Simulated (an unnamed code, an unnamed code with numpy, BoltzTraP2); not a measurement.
# Band extrema and thermoelectric coefficients of GaP, part 3 of 3

How do electrons and holes move in GaP? Find the band edges, their curvature and the transport coefficients against doping.

unnamed code; DFT LDA, scalar-relativistic, plane waves, PAW.

So far. Step 8 (Curvature at the band edges): The refined gap is 0.652 eV, 90 meV under the value on the ground-state mesh, which misses an extremum. Step 9 (Transport from the interpolated bands): The thermal density-of-states mass of electrons, 0.70 mₑ, differs from 0.60 mₑ from the curvature and the valley count: higher valleys or non-parabolic bands add states within kT.

## 10. The same bands in BoltzTraP2

A public code on the same bands checks the own sums.

This step: DFT LDA, scalar-relativistic, plane waves, PAW; rigid bands, constant relaxation time (BoltzTraP2 26.3.1).

Started as:

```bash
$ btp2 -vv -n 2 interpolate -m 5 -e -0.2 -E 0.2 boltztrap.boltztrap
$ btp2 -vv -n 2 integrate interpolation.bt2 300:801:250
```

Numbers of over 12 decimals in the logs are rounded to 6 here.

Output:

```text
[... loader messages cut ...]
INFO    │ successfully loaded a VASP calculation
INFO    │ Fermi energy: 0.289360
INFO    │ Number of independent second-order linear response tensors: 2
INFO    │ Nvalence (before BANDANA) = 36.0
INFO    │ BANDANA output
INFO    │ 13 0.014639 0.210728 True
INFO    │ 14 0.096802 0.213811 True
INFO    │ 15 0.114558 0.268407 True
INFO    │ 16 0.130926 0.277372 True
INFO    │ 17 0.203450 0.277372 True
INFO    │ 18 0.301349 0.381727 True
INFO    │ 19 0.324173 0.418585 True
INFO    │ 20 0.334311 0.457160 True
INFO    │ 21 0.407232 0.490890 True
INFO    │ 22 0.409947 0.507178 True
INFO    │ 23 0.429969 0.582861 True
INFO    │ 24 0.436461 0.614255 True
INFO    │ Nvalence (after BANDANA chops off low and high lying bands) = 10.0
INFO    │ there are 580 irreducible k points in the input
INFO    │ 2900 irreducible k points have been requested
INFO    │ 12 unique rotations
INFO    │ 34800 total k points in the sphere
INFO    │ 3051 irreducible k points have been generated
INFO    │ the interpolation took 0.736 s
INFO    │ about to save the results to <dir>
INFO    │ saving the results took 0.151 s
INFO    │ successfully loaded a BT2 calculation
INFO    │ Fermi energy: 0.289360
INFO    │ sucessfully loaded interpolation.bt2
INFO    │ rebuilding the bands took 1.37 s
INFO    │ computing the DOS took 0.582 s
INFO    │ smoothing the DOS took 0.000496 s
INFO    │ Temperatures: [300. 550. 800.]
INFO    │ Fermi level from DFT: 0.289360
INFO    │ Refined Fermi level: 0.289279
INFO    │ Intrinsic chemical potential for each T: [0.28927923 0.28927923 0.28927923]
INFO    │ Chemical potentials: [0.03830933 0.0387842  0.03925908 ... 0.58963583 0.5901107  0.59058558]
INFO    │ computing the FD moments took 0.327 s
INFO    │ trace output file: interpolation.trace
INFO    │ conductivity/seebeck output file: interpolation.condtens
INFO    │ Hall coefficient output file: interpolation.halltens
INFO    │ JSON output file: interpolation.btj
```

It took 6 s on 2 threads of Intel Xeon 6975P-C (Granite Rapids), shared host; peak memory 0.78 GiB.

Resolved: 1.6 or more steps of the interpolation mesh to the thermal or Fermi wavevector, and some 400 points in the thermal shell; interpolated between the rows of .condtens and .halltens to the stated doping; y agrees with x. Transport, by row:

```tsv
T (K)	doping (cm^-3, + holes)	mu - E_VBM (eV)	S x (uV/K)	S z (uV/K)	sigma/tau x (1/(Ω m s))	sigma/tau z (1/(Ω m s))	kappa_e/tau x (W/(m K s))	kappa_e/tau z (W/(m K s))	R_H xyz, B along z (cm³/C)	resolved by the mesh
300	-1.00e21	0.9859	-35.8	-36.8	5.52e19	8.74e19	3.96e14	6.20e14	-0.00441	yes
300	-3.00e20	0.8261	-68.4	-74.4	1.90e19	2.77e19	1.31e14	1.92e14	-0.0175	yes
300	-1.00e20	0.7432	-111.1	-121.5	7.06e18	9.46e18	4.76e13	6.51e13	-0.0563	no
300	-3.00e19	0.6857	-181.7	-190.6	2.33e18	2.94e18	1.47e13	1.99e13	-0.192	no
300	-1.00e19	0.6479	-261.9	-269.8	8.08e17	1.01e18	4.95e12	6.65e12	-0.582	no
300	-1.00e18	0.5836	-452.6	-460.6	8.27e16	1.02e17	4.96e11	6.58e11	-5.84	no
300	1.00e18	0.0793	512.7	488.9	9.35e16	1.97e16	4.74e11	1.16e11	8.17	no
300	1.00e19	0.0164	313.1	295.1	9.66e17	1.96e17	4.91e12	1.16e12	0.796	no
300	3.00e19	-0.019	216.5	208.8	3.02e18	5.81e17	1.60e13	3.49e12	0.252	no
300	1.00e20	-0.0719	124.2	125.9	9.87e18	1.87e18	6.33e13	1.21e13	0.0657	no
300	3.00e20	-0.1534	66.2	75.8	2.87e19	5.35e18	1.83e14	4.04e13	0.0187	yes
300	1.00e21	-0.3032	32.5	60.4	7.35e19	2.11e19	5.30e14	1.56e14	0.00551	yes
550	-1.00e21	0.9786	-66.3	-66.2	5.47e19	8.59e19	7.15e14	1.06e15	-0.00441	yes
550	-3.00e20	0.812	-117.1	-124.6	1.85e19	2.74e19	2.23e14	3.26e14	-0.0172	yes
550	-1.00e20	0.7178	-181.8	-192.9	6.68e18	9.33e18	7.76e13	1.11e14	-0.0548	yes
550	-3.00e19	0.6427	-269.2	-281.5	2.10e18	2.85e18	2.39e13	3.38e13	-0.187	yes
550	-1.00e19	0.5849	-358	-370.5	7.15e17	9.56e17	8.06e12	1.14e13	-0.567	yes
550	-1.00e18	0.4732	-547.3	-565	7.26e16	9.63e16	1.20e12	1.22e12	-5.6	yes
550	1.00e18	0.1942	575.9	562	9.60e16	1.93e16	1.23e12	6.47e11	6.77	yes
550	1.00e19	0.083	381.8	389.3	9.56e17	1.89e17	9.30e12	2.46e12	0.676	yes
550	3.00e19	0.0262	288.6	298.8	2.87e18	5.65e17	2.83e13	7.38e12	0.221	yes
550	1.00e20	-0.0465	191.6	208	9.43e18	1.86e18	9.78e13	2.56e13	0.0622	yes
550	3.00e20	-0.1384	116	145.6	2.67e19	5.61e18	2.97e14	8.32e13	0.0189	yes
550	1.00e21	-0.2952	61.7	102.1	7.21e19	2.21e19	8.93e14	2.98e14	0.00566	yes
800	-1.00e21	0.9658	-97.6	-93.5	5.43e19	8.38e19	1.04e15	1.45e15	-0.00444	yes
800	-3.00e20	0.7892	-159.1	-164.5	1.79e19	2.68e19	3.14e14	4.42e14	-0.0167	yes
800	-1.00e20	0.6795	-234.1	-243.2	6.33e18	9.12e18	1.07e14	1.50e14	-0.0529	yes
800	-3.00e19	0.5832	-327.2	-338.9	1.96e18	2.77e18	3.54e13	4.61e13	-0.18	yes
800	-1.00e19	0.5038	-406.3	-428.4	6.70e17	9.34e17	2.00e13	1.74e13	-0.52	yes
800	-1.00e18	0.3722	-177.1	-503.4	1.49e17	1.52e17	4.34e13	1.55e13	-0.385	yes
800	1.00e18	0.2979	336.6	-184.7	1.74e17	7.86e16	3.78e13	2.66e13	2.21	yes
800	1.00e19	0.1667	422.6	415.4	9.12e17	2.03e17	1.94e13	1.39e13	0.619	yes
800	3.00e19	0.0879	336.3	366.1	2.69e18	5.86e17	4.02e13	1.58e13	0.209	yes
800	1.00e20	-0.0071	237.8	276	8.80e18	1.95e18	1.28e14	4.32e13	0.0609	yes
800	3.00e20	-0.114	156	202.6	2.50e19	6.02e18	3.84e14	1.31e14	0.0193	yes
800	1.00e21	-0.2826	87.7	137.3	7.00e19	2.33e19	1.19e15	4.59e14	0.00582	yes
```

Where its mesh resolves the carriers it lies within 2 µV/K of the own sums, in the mean over directions.

## 11. Transport again, with the gap or the interpolation changed

Another number of star functions tests whether the interpolation has settled.

This step: DFT LDA, scalar-relativistic, plane waves, PAW (unnamed code with numpy post-processing).

This step gave:

| Item | Value |
| --- | --- |
| hole density-of-states mass at 300 K | 0.901 m_e, all valleys |
| electron density-of-states mass at 300 K | 0.699 m_e, all valleys; rough where light |

Mean of the diagonal. The Seebeck coefficient by n-type doping:

```tsv
n-type doping (cm^-3)	300 K (μV/K)	600 K (μV/K)	900 K (μV/K)
1.0e17	-653	-317	-72.5
1.0e18	-456	-554	-168
3.0e18	-363	-476	-316
1.0e19	-264	-376	-404
3.0e19	-184	-287	-347
1.0e20	-115	-197	-254
3.0e20	-70.4	-128	-176
1.0e21	-36	-72.3	-108
```

Mean of the diagonal. Table of Seebeck coefficient by p-type doping:

```tsv
p-type doping (cm^-3)	300 K (μV/K)	600 K (μV/K)	900 K (μV/K)
1.0e17	696	154	-50.4
1.0e18	498	556	47.3
3.0e18	404	496	218
1.0e19	303	397	386
3.0e19	216	305	358
1.0e20	128	209	268
3.0e20	68.8	135	187
1.0e21	43.2	81.3	115
```

The hot, lightly doped rows show conduction by both carriers. Its onset is set by the gap, which a semilocal level does not get right.

Settings: bands on 18×18×18 points, 1314 star functions (2 a point), sums on 90×90×90; no shift of the gap.

For p-type 1e18 cm⁻³ at 900 K the Seebeck coefficient goes from 46 to 47 µV/K.

## 12. What came out

```json
{"gap": "0.652 eV, indirect", "valence-band maximum": "Γ", "conduction-band minimum": "F", "electron masses (mₑ)": "0.168, 0.357, 0.406", "electron valleys": "3", "hole masses along [100], from the top branch down (mₑ)": "0.483, 0.0916", "hole masses along [001], from the top branch down (mₑ)": "1.28, 1.28", "Seebeck coefficient at 300 K, n-type 1e19 cm⁻³ (x, y, z)": "-262, -262, -274 µV/K", "Seebeck coefficient at 300 K, p-type 1e19 cm⁻³ (x, y, z)": "306, 306, 298 µV/K"}
```

In words: GaP has an indirect gap of 0.65 eV at this level, from Γ to F, with conductivity masses of 0.27 mₑ (from the curvature) for electrons and 0.39 mₑ (thermal average) for holes. The conduction valley is anisotropic: its heaviest mass is 2.4 times its lightest. The valence top is 2-fold degenerate, so holes have several branches whose masses depend on direction. At 1e20 cm⁻³ and 300 K the power factor over τ is about equal for electrons and holes. At low doping and high temperature, carriers excited across this gap cut the Seebeck coefficient and raise the Lorenz number. BoltzTraP2 and the finer own interpolation differ by 0 µV/K in the median over 4 shared points, 1 at most. Between 1e17 and 1e18 cm⁻³ the Seebeck coefficient of holes falls by 198 µV/K, the (k/e) ln 10 = 198 µV/K a decade of a non-degenerate gas. The Lorenz number goes from 1.95 there (1.86 for one parabolic band at constant τ) to 2.39 at 1e21 cm⁻³, near the degenerate limit of 2.44, in 1e-8 V²/K². Semilocal functionals usually give gaps that are too small, and light masses that are too light along with them. Spin–orbit coupling is left out, which can shift and split bands of the heavier elements.

[Launcher and loader lines and one remark on files are left out of these logs.]

[Logs are printed without paths, hosts, clocks, repeated set-up lines and the standing remarks that a program may print on its own settings, such as how far it seeks lower states.]

[Hosts, paths, dates, database ids (printed as entryN), source tags and the programs' standing remarks are cut or masked in the printed files.]
